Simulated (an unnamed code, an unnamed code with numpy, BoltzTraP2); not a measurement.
# Carriers in BaC2, part 3 of 4

How do electrons and holes move in BaC2? Find the band edges, their curvature and the transport coefficients against doping.

unnamed code; DFT PBEsol, scalar-relativistic, plane waves, PAW.

So far, gap on the ground-state mesh (eV): step 2 (a first look on a coarse mesh) 1.36; step 3 (relaxation) 1.22; step 4 (tighter thresholds) 1.22; step 6 (effective masses) 1.22.

## 7. Transport from the interpolated bands

The bands are interpolated by star functions and summed on a fine mesh. With rigid bands and one relaxation time τ, the Seebeck coefficient is free of τ and the conductivities scale with it.

This step: DFT PBEsol, scalar-relativistic, plane waves, PAW (unnamed code with numpy post-processing).

This step gave:

```
hole density-of-states mass at 300 K     : 2.47 m_e, all valleys
electron density-of-states mass at 300 K : 0.864 m_e, all valleys; rough where light
gap used                                 : 1.182 eV
```

Rigid bands, constant relaxation time; rows that the mesh does not resolve are left out; y agrees with x. Transport, by row, the first 40 of 48 rows:

```
T (K)  doping (cm^-3, + holes)  mu - E_VBM (eV)  S x (uV/K)  S z (uV/K)  sigma/tau x (1/(Ω m s))  sigma/tau z (1/(Ω m s))  kappa_e/tau x (W/(m K s))  kappa_e/tau z (W/(m K s))  S² sigma/tau x (W/(m K² s))  S² sigma/tau z (W/(m K² s))  R_H, B along z (cm³/C)  Lorenz number (1e-8 V²/K²)  conductivity mass (m_e)  minority/majority carriers  mean S with tau ~ 1/DOS (uV/K)
  300                 -1.00e21            1.591       -25.1       -24.4                  5.12e19                  5.96e19                    3.68e14                    4.28e14                      3.23e10                      3.54e10                -0.00592                        2.39                    0.522                    1.80e-28                           -13.6
  300                 -3.00e20            1.369       -58.7       -59.8                  1.58e19                  1.84e19                    1.10e14                    1.28e14                      5.43e10                      6.60e10                 -0.0196                        2.33                    0.508                    3.30e-24                           -39.6
  300                 -1.00e20             1.27        -105      -105.5                  5.48e18                  6.29e18                    3.58e13                    4.19e13                      6.03e10                      7.01e10                 -0.0599                        2.19                     0.49                    4.60e-22                             -67
  300                 -3.00e19            1.207      -184.5      -181.1                  1.66e18                  1.94e18                    9.88e12                    1.18e13                      5.67e10                      6.38e10                  -0.215                           2                    0.481                    1.70e-20                          -139.3
  300                 -1.00e19            1.169      -272.9      -267.1                  5.50e17                  6.55e17                    3.11e12                    3.78e12                      4.09e10                      4.67e10                  -0.671                         1.9                    0.482                    2.20e-19                          -226.4
  300                 -3.00e18            1.134      -374.7      -367.9                  1.64e17                  1.97e17                    9.10e11                    1.11e12                      2.30e10                      2.67e10                   -2.27                        1.86                    0.483                    2.90e-18                          -327.9
  300                 -1.00e18            1.105      -468.9      -461.7                  5.45e16                  6.58e16                    3.01e11                    3.68e11                      1.20e10                      1.40e10                   -6.85                        1.85                    0.484                    2.70e-17                          -421.9
  300                 -1.00e17            1.045      -667.1      -659.8                  5.44e15                  6.58e15                    3.00e10                    3.67e10                       2.42e9                       2.86e9                   -68.7                        1.84                    0.484                    2.70e-15                          -620.1
  300                  1.00e17           0.1779       813.1       804.9                  5.19e14                  5.76e15                     3.03e9                    3.07e10                       3.43e8                       3.73e9                    61.4                         1.8                     1.24                    2.70e-15                           764.5
  300                  1.00e18           0.1183       614.8       606.6                  5.19e15                  5.76e16                    3.04e10                    3.07e11                       1.96e9                      2.12e10                    6.14                         1.8                     1.24                    2.70e-17                           566.2
  300                  3.00e18           0.0897       520.3       512.1                  1.56e16                  1.73e17                    9.12e10                    9.23e11                       4.22e9                      4.53e10                    2.05                        1.81                     1.24                    3.00e-18                           471.8
  300                  1.00e19            0.058       417.1       408.8                  5.20e16                  5.76e17                    3.05e11                    3.08e12                       9.04e9                      9.63e10                   0.614                        1.81                     1.24                    2.60e-19                             369
  300                  3.00e19           0.0277         324       315.5                  1.56e17                  1.73e18                    9.24e11                    9.33e12                      1.64e10                      1.72e11                   0.205                        1.83                     1.24                    2.70e-20                           276.8
  300                  1.00e20          -0.0099       225.6       216.5                  5.24e17                  5.73e18                    3.18e12                    3.19e13                      2.67e10                      2.69e11                  0.0612                        1.88                     1.25                    1.90e-21                           181.3
  300                  3.00e20          -0.0563         145       134.5                  1.61e18                  1.70e19                    1.03e13                    1.01e14                      3.38e10                      3.08e11                  0.0203                           2                     1.25                    1.10e-22                           106.5
  300                  1.00e21          -0.1458          77        64.9                  5.82e18                  5.45e19                    3.99e13                    3.60e14                      3.45e10                      2.29e11                 0.00599                        2.22                     1.28                    9.90e-25                            49.7
  600                 -1.00e21            1.585       -51.1       -50.1                  5.07e19                  5.89e19                    7.00e14                    8.13e14                      1.32e11                      1.48e11                -0.00594                         2.3                    0.527                    1.30e-14                           -29.5
  600                 -3.00e20            1.358        -108      -108.6                  1.58e19                  1.84e19                    2.02e14                    2.34e14                      1.84e11                      2.17e11                 -0.0198                        2.13                    0.508                    3.60e-12                           -76.4
  600                 -1.00e20            1.244      -178.3        -179                  5.36e18                  6.23e18                    6.51e13                    7.61e13                      1.70e11                      2.00e11                 -0.0599                        2.03                    0.499                    9.60e-11                          -132.9
  600                 -3.00e19             1.16      -271.4        -271                  1.62e18                  1.89e18                    1.89e13                    2.24e13                      1.20e11                      1.39e11                  -0.205                        1.95                    0.493                     1.60e-9                          -220.3
  600                 -1.00e19            1.097      -362.9        -362                  5.42e17                  6.33e17                    6.23e12                    7.39e12                      7.14e10                      8.30e10                   -0.62                        1.93                    0.492                     1.70e-8                          -310.4
  600                 -3.00e18            1.032      -465.6      -464.4                  1.63e17                  1.90e17                    1.86e12                    2.21e12                      3.53e10                      4.10e10                   -2.08                        1.91                    0.492                     1.90e-7                          -412.5
  600                 -1.00e18           0.9747        -560      -558.7                  5.43e16                  6.34e16                    6.18e11                    7.36e11                      1.70e10                      1.98e10                   -6.24                        1.91                    0.492                     1.80e-6                          -506.8
  600                 -1.00e17           0.8554      -758.2      -756.5                  5.43e15                  6.35e15                    6.21e10                    7.70e10                       3.12e9                       3.63e9                   -62.4                        1.95                    0.491                     1.80e-4                            -705
  600                  1.00e17           0.4089       901.7       887.5                  5.57e14                  5.57e15                     9.95e9                    6.05e10                       4.53e8                       4.39e9                    59.3                           2                     1.27                     1.80e-4                           847.3
  600                  1.00e18           0.2898       707.5       689.6                  5.56e15                  5.57e16                    6.62e10                    5.66e11                       2.78e9                      2.65e10                    6.06                        1.74                     1.27                     1.80e-6                           654.1
  600                  3.00e18           0.2329       612.9         595                  1.67e16                  1.67e17                    1.98e11                    1.70e12                       6.27e9                      5.91e10                    2.02                        1.74                     1.27                     2.00e-7                           559.5
  600                  1.00e19           0.1702       509.3       491.4                  5.56e16                  5.56e17                    6.59e11                    5.66e12                      1.44e10                      1.34e11                   0.606                        1.74                     1.27                     1.80e-8                           456.1
  600                  3.00e19            0.112       415.2       397.2                  1.67e17                  1.67e18                    1.99e12                    1.70e13                      2.88e10                      2.63e11                   0.202                        1.75                     1.27                     1.90e-9                           362.3
  600                  1.00e20            0.045       313.3       295.1                  5.61e17                  5.54e18                    6.71e12                    5.73e13                      5.51e10                      4.83e11                  0.0605                        1.77                     1.27                    1.60e-10                           261.5
  600                  3.00e20          -0.0253       223.6         205                  1.71e18                  1.65e19                    2.09e13                    1.76e14                      8.57e10                      6.92e11                  0.0201                        1.83                     1.28                    1.30e-11                           174.7
  600                  1.00e21          -0.1336       134.7       115.8                  6.06e18                  5.31e19                    7.69e13                    6.20e14                      1.10e11                      7.12e11                 0.00594                        1.98                      1.3                    4.90e-13                            92.6
  900                 -1.00e21            1.576       -75.5       -74.6                  5.01e19                  5.82e19                    9.95e14                    1.16e15                      2.86e11                      3.23e11                -0.00596                        2.21                    0.534                    7.40e-10                           -46.4
  900                 -3.00e20            1.337      -146.2      -146.1                  1.56e19                  1.83e19                    2.83e14                    3.27e14                      3.34e11                      3.90e11                 -0.0199                           2                    0.512                     5.30e-8                          -107.9
  900                 -1.00e20            1.205      -226.8      -227.1                  5.29e18                  6.16e18                    9.19e13                    1.07e14                      2.72e11                      3.18e11                 -0.0599                        1.93                    0.505                     8.80e-7                          -179.7
  900                 -3.00e19            1.094      -324.7      -324.8                  1.60e18                  1.86e18                    2.72e13                    3.17e13                      1.68e11                      1.96e11                  -0.201                        1.89                    0.502                     1.20e-5                          -273.6
  900                 -1.00e19            1.004      -417.6      -417.4                  5.33e17                  6.22e17                    9.04e12                    1.07e13                      9.30e10                      1.08e11                  -0.606                        1.89                    0.501                     1.20e-4                          -365.3
  900                 -3.00e18           0.9084      -520.4      -518.5                  1.60e17                  1.87e17                    2.77e12                    3.75e12                      4.34e10                      5.03e10                   -2.02                        2.03                      0.5                      0.0013                          -467.8
  900                 -1.00e18           0.8235        -612      -596.5                  5.41e16                  6.36e16                    1.11e12                    2.80e12                      2.02e10                      2.26e10                   -5.99                        3.24                    0.498                       0.012                          -559.8
  900                 -1.00e17           0.6856        -690      -310.3                  9.57e15                  1.45e16                    1.28e12                    7.83e12                       4.56e9                       1.40e9                   -32.2                        34.3                        -                        0.42                          -659.1
```

Mean of the diagonal. The Seebeck coefficient by p-type doping:

```
p-type doping (cm^-3)  300 K (μV/K)  600 K (μV/K)  900 K (μV/K)
               1.0e17           810           897          -209
               1.0e18           612           702           629
               3.0e18           518           607           642
               1.0e19           414           503           552
               3.0e19           321           409           459
               1.0e20           223           307           356
               3.0e20           142           217           264
               1.0e21            73           128           168
```

The density of states has structure finer than the step of the table below, so its rows give means over 0.2 eV, whole bins alone (the curve runs from -1.5 to 2.68 eV). Peaks (eV: height): -1.46: 3.39, -1.12: 3.29, -0.82: 4.34.

The density of states by energy, zero at the valence-band maximum; means over each step:

energy (eV), density of states (states/eV/cell) and a bar:
```
     -1.4       2.89 ############################
     -1.2       2.41 #######################
     -1.0       2.62 #########################
     -0.8       3.10 ##############################
     -0.6       1.30 #############
     -0.4       0.85 ########
     -0.2       0.60 ######
      0.0       0.15 #
      0.2       0.00 
      0.4       0.00 
      0.6       0.00 
      0.8       0.00 
      1.0       0.00 
      1.2       0.04 
      1.4       0.15 #
      1.6       0.21 ##
      1.8       0.28 ###
      2.0       0.34 ###
      2.2       0.40 ####
      2.4       0.50 #####
```

The hot, lightly doped rows show conduction by both carriers. Its onset is set by the gap, which a semilocal level does not get right.

Settings: bands on 18×18×18 points, 3316 star functions (5 a point), sums on 90×90×90; no shift of the gap.

Wall times in the study that this comes from, which may hold more runs than are used here (unnamed code, PBEsol, BaC2, 3 atoms, cutoff 420 eV), all on 2 threads of Arm Neoverse V2, shared host:

| run | k-mesh | dense mesh | runs | wall time |
| --- | --- | --- | --- | --- |
| SCF | 6×6×6 | – | 1 | 1.4 s |
| cell relaxation | 9×9×9 | – | 2 | 7.7 to 20 s each |
| SCF, dense-mesh levels and bands, from a saved state | 9×9×9 | 18×18×18 | 1 | 11 s |
| SCF and states at listed k-points, from a saved state | 9×9×9 | – | 1 | 4.1 s |

[end of part 3 of 4]

[Launcher and loader lines and one remark on files are left out of these logs.]

[Logs are printed without paths, hosts, clocks, repeated set-up lines and the standing remarks that a program may print on its own settings, such as how far it seeks lower states.]

[Hosts, paths, dates, database ids (printed as entryN), source tags and the programs' standing remarks are cut or masked in the printed files.]
